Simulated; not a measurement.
**AlN (P6_3mc): B_Al, q = −1**

Aim: the structure, spin and electronic states of B_Al in AlN (P6_3mc) with charge −1. The model is a cell of 72 host atoms with 1 Al taken out and 1 B put in.

Main program and level: unnamed code; plane-wave PAW DFT, r2SCAN and HSE06; relaxation and single points of a defect supercell at fixed charge in a uniform background.

Most raw output is cut from this account.

**1. The starting structure**

The cell holds 72 atoms: 35 Al, 36 N and 1 B. Cell: a = 9.320 Å, b = 9.320 Å, c = 9.956 Å, α = 90.0°, β = 90.0°, γ = 120.0°. It derives from AlN (space group P6_3mc). Nearest the centre at fractional (0.444, 0.556, 0.500): B34 at 0.00 Å, N11 at 1.89 Å, N43 at 1.89 Å, N35 at 1.89 Å, N40 at 1.90 Å, Al9 at 3.07 Å, Al13 at 3.07 Å, Al41 at 3.07 Å. The cell carries charge −1.

Structure file:

Known beforehand: the electronic dielectric constant, (4.49, 4.49, 4.72), and the static one, (8.15, 8.15, 9.65), computed on the host (DFPT, PBEsol, on the r2SCAN cell), and a cell off the functional's own equilibrium shifts the ionic part.

The cell's shortest repeat is 9.3 Å.

The total moment is held at 1 μB.

**2. Relaxation, r2SCAN**

Each atom starts 0.05 Å or so off its site in a random direction: a symmetric start keeps its symmetry, and would miss off-centre moves and Jahn–Teller distortions. Forces are taken at one point at (¼, ¼, ¼). The cell holds 1 electron more than the neutral one, with a uniform background that keeps it neutral on the whole. The electron count is odd, so at least one spin is unpaired; this run locks the moment at 1 μB.

qm1_M1.relax/input.yaml reads:

```yaml
crystal:
  lattice:
    - [3.10652185, 3.0e-08, 0.0]
    - [-1.55326095, 2.69032682, 0.0]
    - [0.0, 0.0, 4.97823886]
  atoms:
    - { symbol: Al, position: [0.666667, 0.333333, 0.499203] }
    - { symbol: Al, position: [0.333333, 0.666667, 0.999203] }
    - { symbol: "N", position: [0.666667, 0.333333, 0.880797] }
    - { symbol: "N", position: [0.333333, 0.666667, 0.380797] }
  supercell: [3, 3, 2]
  defects: [{ substitution: { at: 33, symbol: B } }]
total_charge: -1
basis:
  ecutwfc: 500
  xc_grid: 2
hamiltonian:
  xc: r2scan
  pseudopotentials: { kind: paw, paw: { folder: soft_1 } }
kpoints:
  mp_grid: { grid: [1, 1, 1], shift: [0.25, 0.25, 0.25] }
magnetization:
  spin_polarized: true
  initial_magnetization: 1
  spin_locking: { lock_magnetization: hard }
scf:
  occupations: { method: fixed }
  max_iter: 100
output:
  forces: true
  charged_corrections:
    epsilon: [4.49, 4.49, 4.72]
    static_epsilon: [8.15, 8.15, 9.65]
    defect_position: [0.444444, 0.555556, 0.499602]
relax:
  f_tol: 0.02
  max_steps: 60
  random_displacement: { amplitude: 0.05, seed: 2510 }
checkpoint:
  write: "../qm1_M1.relax.run"
  compress: false
  write_wavefunctions: true
  write_every: 100000
```

Started as:

```bash
$ dft run input.yaml --threads 8 --pin off --max-ram 18841MiB --backend cpu --events-out ev --progress --plain --runs-dir out
```

Wall time 2.5 min (8 threads of Arm Neoverse V1, shared host); peak memory 2.7 GiB.

Relaxation path:

| step | energy less that of the first step (eV) | largest force component (eV/Å) |
| --- | --- | --- |
| 1 | 0.0000 | 1.9366 |
| 2 | -1.9452 | 1.6019 |
| 3 | -3.0730 | 1.2296 |
| 4 | -2.9906 | 1.0180 |
| 5 | -3.3072 | 0.2964 |
| 6 | -3.3287 | 0.1329 |
| 7 | -3.3325 | 0.0647 |
| 8 | -3.3333 | 0.0347 |
| 9 | -3.3336 | 0.0077 |

Relaxation step 4 was tried and not accepted.

The atoms that moved most (Å, from the sites as typed, ahead of the random displacement, the mean shift of all atoms taken out):

| atom | dx | dy | dz | length |
| --- | --- | --- | --- | --- |
| N11 | 0.250 | 0.141 | 0.133 | 0.317 |
| N35 | -0.166 | 0.102 | 0.078 | 0.210 |
| N43 | 0.003 | -0.190 | 0.076 | 0.205 |
| N40 | 0.021 | 0.009 | -0.176 | 0.177 |
| Al9 | -0.074 | -0.035 | 0.100 | 0.130 |
| Al57 | 0.091 | -0.030 | 0.050 | 0.108 |
| Al49 | 0.016 | 0.089 | 0.047 | 0.102 |
| N59 | -0.067 | 0.004 | 0.054 | 0.086 |

The largest force component ends at 0.0078 eV/Å, within the tolerance of 0.02 eV/Å. The energy fell by 3.33 eV, counted from the randomly displaced start.

Neighbours of B34 at the end:

| atom | distance (Å) |
| --- | --- |
| N11 | 1.600 |
| N40 | 1.669 |
| N35 | 1.686 |
| N43 | 1.702 |
| Al13 | 2.949 |
| Al37 | 2.975 |
| Al45 | 2.980 |
| Al58 | 3.033 |
| Al33 | 3.040 |
| Al66 | 3.043 |
| Al41 | 3.047 |
| Al26 | 3.053 |
| Al42 | 3.062 |
| Al2 | 3.070 |
| Al10 | 3.077 |
| Al9 | 3.086 |

**3. Relaxation, HSE06**

A change of functional changes the forces, most of all where a carrier localises, so the structure is relaxed again under HSE06.

qm1_M1.hrelax/input.yaml reads:

```yaml
crystal:
  checkpoint: "../qm1_M1.relax.run"
  host: checkpoint
total_charge: -1
basis:
  ecutwfc: 420
  xc_grid: 2
hamiltonian:
  xc: hse06
  pseudopotentials: { kind: paw, paw: { folder: soft_1 } }
kpoints:
  mp_grid: { grid: [1, 1, 1], shift: [0.25, 0.25, 0.25] }
magnetization:
  spin_polarized: true
  initial_magnetization: 1
  spin_locking: { lock_magnetization: hard }
scf:
  occupations: { method: fixed }
  max_iter: 100
output:
  forces: true
  charged_corrections:
    epsilon: [4.49, 4.49, 4.72]
    static_epsilon: [8.15, 8.15, 9.65]
    defect_position: [0.444444, 0.555556, 0.499602]
relax:
  f_tol: 0.03
  max_steps: 40
  escape_saddle: false
checkpoint:
  write: "../qm1_M1.hrelax.run"
  compress: false
  write_wavefunctions: true
  write_every: 100000
```

It took 7.1 min on 8 threads; peak memory 3.3 GiB.

Step by step:

| step | energy less that of the first step (eV) | largest force component (eV/Å) |
| --- | --- | --- |
| 1 | 0.0000 | 0.1276 |
| 2 | -0.0018 | 0.0703 |
| 3 | -0.0024 | 0.0139 |

The largest force component ends at 0.0139 eV/Å, within the tolerance of 0.03 eV/Å. The energy fell by 0.00 eV.

Neighbours of B34 at the end:

| atom | distance (Å) |
| --- | --- |
| N11 | 1.596 |
| N40 | 1.663 |
| N35 | 1.678 |
| N43 | 1.693 |
| Al13 | 2.949 |
| Al37 | 2.973 |
| Al45 | 2.977 |
| Al58 | 3.030 |
| Al33 | 3.036 |
| Al66 | 3.039 |
| Al41 | 3.042 |
| Al26 | 3.053 |
| Al42 | 3.060 |
| Al2 | 3.070 |
| Al10 | 3.077 |
| Al9 | 3.084 |

**4. Single point**

This run also reports how far each state near the gap is spread, and the spin density at the nuclei.

qm1_M1.hyb/input.yaml reads:

```yaml
crystal:
  checkpoint: "../qm1_M1.hrelax.run"
  host: checkpoint
total_charge: -1
basis:
  ecutwfc: 420
  xc_grid: 2
hamiltonian:
  xc: hse06
  pseudopotentials: { kind: paw, paw: { folder: soft_1 } }
kpoints:
  mp_grid: { grid: [1, 1, 1], shift: [0.25, 0.25, 0.25] }
magnetization:
  spin_polarized: true
  initial_magnetization: 1
  spin_locking: { lock_magnetization: hard }
scf:
  occupations: { method: fixed }
  max_iter: 100
output:
  forces: true
  charged_corrections:
    epsilon: [4.49, 4.49, 4.72]
    static_epsilon: [8.15, 8.15, 9.65]
    defect_position: [0.444444, 0.555556, 0.499602]
  eigenvalues: true
  eigenstates: { localisation: true }
  populations: true
  efg: {}
  write_density: true
  write_potential: true
  volumetric_format: npy
checkpoint:
  read: "../qm1_M1.hrelax.run"
  write: "../qm1_M1.hyb.run"
  compress: false
  write_wavefunctions: false
  write_every: 100000
```

Elapsed: 2.2 min, on 8 threads; peak memory 3 GiB; 16 min of CPU time.

States next to the filling edge at the first k-point, on the run's own zero (eigenstates.tsv). The participation number counts the atoms that a state is spread over, of 72; bands count from 0.

| spin | band | energy (eV) | occupation | participation | largest share on | share |
| --- | --- | --- | --- | --- | --- | --- |
| down | 138 | 5.638 | 1.00 | 38.0 | N43 | 0.06 |
| down | 139 | 5.675 | 1.00 | 34.8 | N11 | 0.07 |
| down | 140 | 5.815 | 1.00 | 40.8 | N35 | 0.05 |
| down | 141 | 5.847 | 1.00 | 35.9 | N11 | 0.08 |
| down | 142 | 5.901 | 1.00 | 34.8 | N11 | 0.07 |
| down | 143 | 6.042 | 1.00 | 21.3 | N11 | 0.16 |
| down | 144 | 12.578 | 0.00 | 45.3 | Al9 | 0.05 |
| down | 145 | 12.754 | 0.00 | 67.0 | Al70 | 0.02 |
| down | 146 | 12.844 | 0.00 | 62.0 | N51 | 0.03 |
| down | 147 | 13.013 | 0.00 | 64.7 | Al30 | 0.03 |
| down | 148 | 13.053 | 0.00 | 57.7 | Al10 | 0.04 |
| up | 139 | 5.659 | 1.00 | 34.9 | N11 | 0.07 |
| up | 140 | 5.804 | 1.00 | 41.4 | N52 | 0.04 |
| up | 141 | 5.825 | 1.00 | 36.6 | N11 | 0.07 |
| up | 142 | 5.882 | 1.00 | 34.7 | N11 | 0.07 |
| up | 143 | 6.017 | 1.00 | 24.3 | N11 | 0.13 |
| up | 144 | 10.917 | 1.00 | 13.5 | Al9 | 0.17 |
| up | 145 | 12.710 | 0.00 | 65.0 | Al26 | 0.03 |
| up | 146 | 12.752 | 0.00 | 68.1 | Al10 | 0.02 |
| up | 147 | 12.905 | 0.00 | 47.8 | Al10 | 0.06 |
| up | 148 | 13.008 | 0.00 | 63.8 | Al46 | 0.03 |
| up | 149 | 13.088 | 0.00 | 67.3 | Al66 | 0.03 |

Under HSE06 at one point at (¼, ¼, ¼), the highest filled state is spin up, spread over 14 of 72 atoms, and the lowest empty one, 1.66 eV above it, is spin down, spread over 45 of 72 atoms.

Löwdin populations of the atoms near the centre, and their excess over far atoms of the same element, which can also hold differences between inequivalent host sites (the log counts sites from 0):

| atom | distance from the centre (Å) | electrons | excess |
| --- | --- | --- | --- |
| B34 | 0.05 | 2.660 | - |
| N11 | 1.57 | 5.827 | -0.222 |
| N35 | 1.67 | 5.858 | -0.192 |
| N43 | 1.68 | 5.862 | -0.188 |
| N40 | 1.71 | 5.870 | -0.179 |
| Al13 | 2.98 | 1.897 | -0.009 |
| Al33 | 3.00 | 1.910 | 0.004 |
| Al41 | 3.00 | 1.911 | 0.005 |

The largest moments in the atoms' spheres: N11 0.05, N12 0.04, N59 0.04, N51 0.04, N4 0.03, Al9 0.02 μB.

Isotropic hyperfine couplings from the contact spin densities (Fermi contact term with core polarisation, no dipolar part), the largest:

| atom | isotope | distance from the centre (Å) | contact spin density (e/Å³) | A (MHz) |
| --- | --- | --- | --- | --- |
| Al9 | 27Al | 3.04 | 0.479 | 82.7 |
| Al58 | 27Al | 3.04 | 0.341 | 58.9 |
| N11 | 14N | 1.57 | 1.20 | 57.6 |
| Al66 | 27Al | 3.05 | 0.236 | 40.8 |
| N59 | 14N | 4.71 | 0.840 | 40.2 |
| B34 | 11B | 0.05 | 0.189 | 40.2 |
| N12 | 14N | 4.41 | 0.690 | 33.0 |
| N4 | 14N | 4.40 | 0.669 | 32.0 |
| N51 | 14N | 4.72 | 0.625 | 29.9 |
| Al10 | 27Al | 3.06 | 0.102 | 17.7 |

Spin density in the ac plane at fractional y = 0.556, through the centre, with atoms of Al and N and B within 0.45 Å of it.

Ten even steps from '0' (-0.13 × 1e-2 e/Å³) to '9' (8.37 × 1e-2 e/Å³), each cell a mean:
```
00000000000000000000000000
00000000000000000000000000
00000000000000000000000000
00000000000000000000000000
00000000000000000000000000
00000000000000000000000000
00000000000000000000000000
00000000000000000000000000
00000000000000000000000000
00000000000000000000000000
00000000001000000000000000
00000000023100000000000000
00000000013100000000000000
00010000000000000000000000
00111000000000000000000000
00011000000000000000000000
00000000000000000000000000
00110000000000000000000000
02793000000000000000000000
01352000000000000000000000
00000000000000000000000000
00000000000000000000000000
00000000000000000000000000
00000000000000000000000000
```
Columns run along a (9.3 Å), rows up along c (10.0 Å). Atoms in or near the plane, at fractional coordinates: Al at (0.11, 0.50), N at (0.12, 0.18), Al at (0.11, 0.00), N at (0.11, 0.69), B at (0.45, 0.50), N at (0.44, 0.19), Al at (0.44, 0.00), N at (0.45, 0.67), Al at (0.77, 0.50), N at (0.78, 0.19), Al at (0.78, 0.00), N at (0.78, 0.69).

Valence density in the ac plane at fractional y = 0.556, through the centre, with atoms of Al and N and B within 0.45 Å of it. It is the smooth field of the valence electrons, not physical close to the nuclei.

Ten even steps from '_' (0.1 e/Å³) to '@' (3.4 e/Å³), each cell a mean:
```
____________......____________......__________......
____________......____________......__________......
____________________________________________________
____________________________________________________
____________________________________________________
__..::::..__________........________..::--::..______
..==##%%++..______..--**++--..____..--##@@##::..____
..==@@@@**::______::**@@@@++..____..--%%@@%%--______
__::++**--..______..==%%##--..______..==**==..______
____......__________..----..__________......________
____________________........________________________
______________..................____________________
____________..::::::................__________......
____________..........____..........__________......
____________________________________________________
____________________________________________________
____________________________________________________
__..::::..________..::--::..________..::--::..______
..--##%%++..______::++%%##--..____..--##@@##::______
..==@@@@**::______::##@@%%==..______--##@@##--______
__::++**--..______..--**++::________..--++--..______
__....::..__________..::..____________......________
____________________________________________________
____________________________________________________
```
Columns run along a (9.3 Å), rows up along c (10.0 Å). Atoms in or near the plane, at fractional coordinates: Al at (0.11, 0.50), N at (0.12, 0.18), Al at (0.11, 0.00), N at (0.11, 0.69), B at (0.45, 0.50), N at (0.44, 0.19), Al at (0.44, 0.00), N at (0.45, 0.67), Al at (0.77, 0.50), N at (0.78, 0.19), Al at (0.78, 0.00), N at (0.78, 0.69).

Electrostatic potential energy in the ac plane at fractional y = 0.556, through the centre, with atoms of Al and N and B within 0.45 Å of it. With pseudopotentials it is smooth inside the atoms' cores, unlike the true potential.

Ten even steps from '0' (-36 eV) to '9' (11 eV), each cell a mean:
```
76897699977986799867976899
87666899986667999986668999
99888999999889999998889999
99999999999999999999999999
99999988899999888899999888
88778876789899876887678877
86114877786337877872027877
94002888883004888971017988
98436999995116999985369999
98778999998678999987779999
86676799996237999866767999
76998689982004899769986899
86897688884116899868976899
97666899898778999976668999
99888999999999999998899999
99999999999999999999999999
89999988899999877899999888
89878877898778866887679877
86214888883016877872027887
95002899982005988971017999
97336999996348999996469999
98778999998778999987778999
86676799976776899866766899
76997689868996799868986899
```
Columns run along a (9.3 Å; values clipped at the 3rd and 97th percentile), rows up along c (10.0 Å). Atoms in or near the plane, at fractional coordinates: Al at (0.11, 0.50), N at (0.12, 0.18), Al at (0.11, 0.00), N at (0.11, 0.69), B at (0.45, 0.50), N at (0.44, 0.19), Al at (0.44, 0.00), N at (0.45, 0.67), Al at (0.77, 0.50), N at (0.78, 0.19), Al at (0.78, 0.00), N at (0.78, 0.69).

**5. Outcome**

```
charge                                                                 : −1
total moment                                                           : 1.00 μB, locked in the input
energy gained in the first finished relaxation of this state as set up : 3.33 eV, from the randomly displaced start
largest displacement from the ideal sites (HSE06)                      : 0.32 Å, counted against the far atoms
neighbours of B34 (HSE06)                                              : N 1.60, N 1.66, N 1.68, N 1.69, Al 2.95, Al 2.97, Al 2.98, Al 3.03 Å
move of B34 off its site                                               : 0.06 Å
highest filled state at the first k-point                              : spin up, spread over 14 of 72 atoms
lowest empty state at the first k-point                                : 1.66 eV above it, spin down, spread over 45 of 72 atoms
largest moment in an atom's sphere                                     : 0.05 μB on N11, 1.6 Å from the centre
```

What this shows: At charge −1 the cell relaxes by 3.33 eV from its start (a figure that depends in part on that start) in its first finished relaxation; after the last one (HSE06) atoms stand up to 0.32 Å from the ideal sites; at the first k-point the highest filled state is spread over 14 of 72 atoms and the lowest empty one lies 1.66 eV above it. The energy fell by 3.334 eV from the randomly displaced start; against the sites as typed, N11 ends farthest off, by 0.32 Å, once the mean shift is taken out. Under HSE06, first to last step the energy falls by 0.002 eV; the largest move, 0.007 Å, is that of N35. Under HSE06 the spin or a carrier reads as spread out; as far as it is, those hyperfine couplings shrink as the cell grows and aren't those of a centre alone. What this leaves open: one k-point off the zone centre stands for the whole zone.

[Logs are printed without paths, hosts, clocks, repeated set-up lines and the standing remarks that a program may print on its own settings, such as how far it seeks lower states.]

[Hosts, paths, dates, database ids (printed as entryN), source tags and the programs' standing remarks are cut or masked in the printed files.]

[A defect's name tells the site on which it was built; relaxed atoms can leave that site.]

[For some hosts the program warned that the k-mesh of the response run may be too coarse for force constants and the static dielectric constant; such warnings are not shown here.]
